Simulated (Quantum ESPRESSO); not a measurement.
# Tuning a hybrid functional on InP, part 3 of 3

Aim: the gap of InP for a series of mixing parameters, and the slope.

Quantum ESPRESSO 7.5; DFT PBE, scalar-relativistic, plane waves, PseudoDojo norm-conserving pseudopotentials, table sr-pbe-0.4.1-standard (the session's first sound run).

So far. Step 6 (Hybrid run, α = 0.15): At α = 0.15 the gap is 1.483 eV, +266 meV from α = 0.1.

The database entry behind the starting cell differs from later determinations by our own check (0.1 to 0.3 % short, probably kX units), so it need not match the best structure at ambient conditions.

### Step 7. Hybrid run, α = 0.2

Level of this step: DFT PBE0-type hybrid, scalar-relativistic, plane waves, PseudoDojo norm-conserving pseudopotentials, table sr-pbe-0.4.1-standard (Quantum ESPRESSO).

The geometry of step 6 again, with the exact exchange changed.

Input file scf.in:

```
&CONTROL
  calculation = 'scf'
  prefix      = 'x'
  outdir      = './tmp'
  pseudo_dir  = './pseudo'
  tprnfor     = .false.
  tstress     = .false.
/
&SYSTEM
  ibrav        = 0
  nat          = 2
  ntyp         = 2
  ecutwfc      = 70.0
  input_dft    = 'pbe0'
  occupations  = 'fixed'
  nbnd         = 11
  nqx1         = 4
  nqx2         = 4
  nqx3         = 4
  ecutfock     = 105
  exx_fraction = 0.2
/
&ELECTRONS
  conv_thr         = 1.0d-08
  mixing_beta      = 0.7
  electron_maxstep = 100
/
ATOMIC_SPECIES
 In    114.8180  In.upf
 P      30.9738  P.upf
CELL_PARAMETERS angstrom
     0.000000000    2.930500000    2.930500000
     2.930500000    0.000000000    2.930500000
     2.930500000    2.930500000    0.000000000
ATOMIC_POSITIONS crystal
 In     0.000000000   0.000000000   0.000000000
 P      0.750000000   0.750000000   0.750000000
K_POINTS automatic
 4 4 4 0 0 0
```

On the command line:

```sh
OMP_NUM_THREADS=1 mpirun -n 4 pw.x -nk 4 -in scf.in > scf.out
```

The program printed:

```text
[banner, memory and clock lines left out]
Program PWSCF v.7.5

     IMPORTANT: XC functional enforced from input :
     Exchange-correlation= PBE0
                           (   6   4   8   4   0   0   0)
     EXX-fraction              =        0.25
     Any further DFT definition will be discarded
     Please, verify this is what you really want

     EXX fraction changed:   0.20
     Message from routine setup :
     BEWARE: nonlinear core correction is not consistent with hybrid XC
[...]
convergence has been achieved in   1 iterations

     Using ACE for calculation of exact exchange
     ACE projected onto    11 (nbndproj) and applied to    11 (nbnd) bands
     BEWARE: negative dexx:  -0.876E-08

!!   total energy              =    -141.34738439 Ry
     Harris-Foulkes estimate   =    -141.34738439 Ry
     est. exchange err (dexx)  =          8.8E-09 Ry
     - averaged Fock potential =       5.63873270 Ry
     + Fock energy (ACE)       =      -2.81936722 Ry

     EXX self-consistency reached

     XML data file, charge density, pseudopotentials, collected wavefunctions
```

Run time: 36 s. Hardware: 4 MPI ranks of Arm Neoverse V2, shared host; peak memory 0.24 GiB; 2.4 min of CPU time.

At α = 0.2 the gap is 1.754 eV, +271 meV from α = 0.15.

### Step 8. Hybrid run, α = 0.25

The geometry of step 7 again, with the exact exchange changed.

Changes to scf.in since step 7:

```diff
@@ -20,3 +20,3 @@
   ecutfock     = 105
-  exx_fraction = 0.2
+  exx_fraction = 0.25
 /
```

The program printed:

```text
[banner, memory and clock lines left out]
Program PWSCF v.7.5

     IMPORTANT: XC functional enforced from input :
     Exchange-correlation= PBE0
                           (   6   4   8   4   0   0   0)
     EXX-fraction              =        0.25
     Any further DFT definition will be discarded
     Please, verify this is what you really want

     EXX fraction changed:   0.25
     Message from routine setup :
     BEWARE: nonlinear core correction is not consistent with hybrid XC
[...]
convergence has been achieved in   3 iterations

     Using ACE for calculation of exact exchange
     ACE projected onto    11 (nbndproj) and applied to    11 (nbnd) bands
     BEWARE: negative dexx:  -0.462E-08

!!   total energy              =    -139.99321958 Ry
     Harris-Foulkes estimate   =    -139.99321958 Ry
     est. exchange err (dexx)  =          4.6E-09 Ry
     - averaged Fock potential =       7.03919199 Ry
     + Fock energy (ACE)       =      -3.51961421 Ry

     EXX self-consistency reached

     XML data file, charge density, pseudopotentials, collected wavefunctions
```

It took 28 s on 4 MPI ranks; peak memory 0.24 GiB.

At α = 0.25 the gap is 2.029 eV, +275 meV from α = 0.2.

### Step 9. Hybrid run, α = 0.3

The geometry of step 8 again, with the exact exchange changed.

Changes to scf.in since step 8:

```diff
@@ -20,3 +20,3 @@
   ecutfock     = 105
-  exx_fraction = 0.25
+  exx_fraction = 0.3
 /
```

The program printed:

```text
[banner, memory and clock lines left out]
Program PWSCF v.7.5

     IMPORTANT: XC functional enforced from input :
     Exchange-correlation= PBE0
                           (   6   4   8   4   0   0   0)
     EXX-fraction              =        0.25
     Any further DFT definition will be discarded
     Please, verify this is what you really want

     EXX fraction changed:   0.30
     Message from routine setup :
     BEWARE: nonlinear core correction is not consistent with hybrid XC
[...]
convergence has been achieved in   1 iterations

     Using ACE for calculation of exact exchange
     ACE projected onto    11 (nbndproj) and applied to    11 (nbnd) bands
     BEWARE: negative dexx:  -0.410E-08

!!   total energy              =    -138.64061295 Ry
     Harris-Foulkes estimate   =    -138.64061295 Ry
     est. exchange err (dexx)  =          4.1E-09 Ry
     - averaged Fock potential =       8.43606600 Ry
     + Fock energy (ACE)       =      -4.21803526 Ry

     EXX self-consistency reached

     XML data file, charge density, pseudopotentials, collected wavefunctions
```

Elapsed: 50 s, on 4 MPI ranks; peak memory 0.24 GiB.

At α = 0.3 the gap is 2.309 eV, +280 meV from α = 0.25.

### Step 10. Hybrid run, α = 0.35

The geometry of step 9 again, with the exact exchange changed.

Changes to scf.in since step 9:

```diff
@@ -20,3 +20,3 @@
   ecutfock     = 105
-  exx_fraction = 0.3
+  exx_fraction = 0.35
 /
```

The program printed:

```text
[banner, memory and clock lines left out]
Program PWSCF v.7.5

     IMPORTANT: XC functional enforced from input :
     Exchange-correlation= PBE0
                           (   6   4   8   4   0   0   0)
     EXX-fraction              =        0.25
     Any further DFT definition will be discarded
     Please, verify this is what you really want

     EXX fraction changed:   0.35
     Message from routine setup :
     BEWARE: nonlinear core correction is not consistent with hybrid XC
[...]
convergence has been achieved in   1 iterations

     Using ACE for calculation of exact exchange
     ACE projected onto    11 (nbndproj) and applied to    11 (nbnd) bands
     BEWARE: negative dexx:  -0.561E-08

!!   total energy              =    -137.28957491 Ry
     Harris-Foulkes estimate   =    -137.28957491 Ry
     est. exchange err (dexx)  =          5.6E-09 Ry
     - averaged Fock potential =       9.82913377 Ry
     + Fock energy (ACE)       =      -4.91456493 Ry

     EXX self-consistency reached

     XML data file, charge density, pseudopotentials, collected wavefunctions
```

Wall time 55 s (4 MPI ranks); peak memory 0.24 GiB; 3.6 min of CPU time.

At α = 0.35 the gap is 2.593 eV, +284 meV from α = 0.3.

### Step 11. Hybrid run, α = 0.4

The geometry of step 10 again, with the exact exchange changed.

Changes to scf.in since step 10:

```diff
@@ -20,3 +20,3 @@
   ecutfock     = 105
-  exx_fraction = 0.35
+  exx_fraction = 0.4
 /
```

The program printed:

```text
[banner, memory and clock lines left out]
Program PWSCF v.7.5

     IMPORTANT: XC functional enforced from input :
     Exchange-correlation= PBE0
                           (   6   4   8   4   0   0   0)
     EXX-fraction              =        0.25
     Any further DFT definition will be discarded
     Please, verify this is what you really want

     EXX fraction changed:   0.40
     Message from routine setup :
     BEWARE: nonlinear core correction is not consistent with hybrid XC
[...]
convergence has been achieved in   1 iterations

     Using ACE for calculation of exact exchange
     ACE projected onto    11 (nbndproj) and applied to    11 (nbnd) bands
     BEWARE: negative dexx:  -0.543E-08

!!   total energy              =    -135.94011652 Ry
     Harris-Foulkes estimate   =    -135.94011652 Ry
     est. exchange err (dexx)  =          5.4E-09 Ry
     - averaged Fock potential =      11.21844378 Ry
     + Fock energy (ACE)       =      -5.60921942 Ry

     EXX self-consistency reached

     XML data file, charge density, pseudopotentials, collected wavefunctions
```

It took 62 s on 4 MPI ranks; peak memory 0.24 GiB; 4.1 min of CPU time.

At α = 0.4 the gap is 2.881 eV, +288 meV from α = 0.35.

### Step 12. Hybrid run, α = 0.45

The geometry of step 11 again, with the exact exchange changed.

Changes to scf.in since step 11:

```diff
@@ -20,3 +20,3 @@
   ecutfock     = 105
-  exx_fraction = 0.4
+  exx_fraction = 0.45
 /
```

The program printed:

```text
[banner, memory and clock lines left out]
Program PWSCF v.7.5

     IMPORTANT: XC functional enforced from input :
     Exchange-correlation= PBE0
                           (   6   4   8   4   0   0   0)
     EXX-fraction              =        0.25
     Any further DFT definition will be discarded
     Please, verify this is what you really want

     EXX fraction changed:   0.45
     Message from routine setup :
     BEWARE: nonlinear core correction is not consistent with hybrid XC
[...]
convergence has been achieved in   1 iterations

     Using ACE for calculation of exact exchange
     ACE projected onto    11 (nbndproj) and applied to    11 (nbnd) bands
     BEWARE: negative dexx:  -0.543E-08

!!   total energy              =    -134.59224964 Ry
     Harris-Foulkes estimate   =    -134.59224964 Ry
     est. exchange err (dexx)  =          5.4E-09 Ry
     - averaged Fock potential =      12.60398070 Ry
     + Fock energy (ACE)       =      -6.30198869 Ry

     EXX self-consistency reached

     XML data file, charge density, pseudopotentials, collected wavefunctions
```

Wall time 65 s (4 MPI ranks); peak memory 0.24 GiB.

At α = 0.45 the gap is 3.173 eV, +291 meV from α = 0.4.

### Step 13. What came out

| Quantity | Value |
| --- | --- |
| α = 0.01 | gap 0.749 eV |
| α = 0.05 | gap 0.954 eV |
| α = 0.1 | gap 1.216 eV |
| α = 0.15 | gap 1.483 eV |
| α = 0.2 | gap 1.754 eV |
| α = 0.25 | gap 2.029 eV |
| α = 0.3 | gap 2.309 eV |
| α = 0.35 | gap 2.593 eV |
| α = 0.4 | gap 2.881 eV |
| α = 0.45 | gap 3.173 eV |

In words: The gap grows almost linearly with the share α of exact exchange: E_g = 0.67 eV + 5.51 eV · α, with a largest miss of 25 meV. The exchange is unscreened, so its long-range part is mixed in too and converges slowly with the mesh. The gap is read on the 4×4×4 mesh, with exchange summed on 4×4×4 points; an extremum off the mesh would lower it, and a coarse exchange sum shifts gap and slope. Total energies of these runs are not comparable with the semilocal one. The pseudopotentials and their core corrections were made with PBE. Spin–orbit coupling is left out.

[Launcher and loader lines and one remark on files are left out of these logs.]

[Logs are printed without paths, hosts, clocks, repeated set-up lines and the standing remarks that a program may print on its own settings, such as how far it seeks lower states.]

[Hosts, paths, dates, database ids (printed as entryN), source tags and the programs' standing remarks are cut or masked in the printed files.]
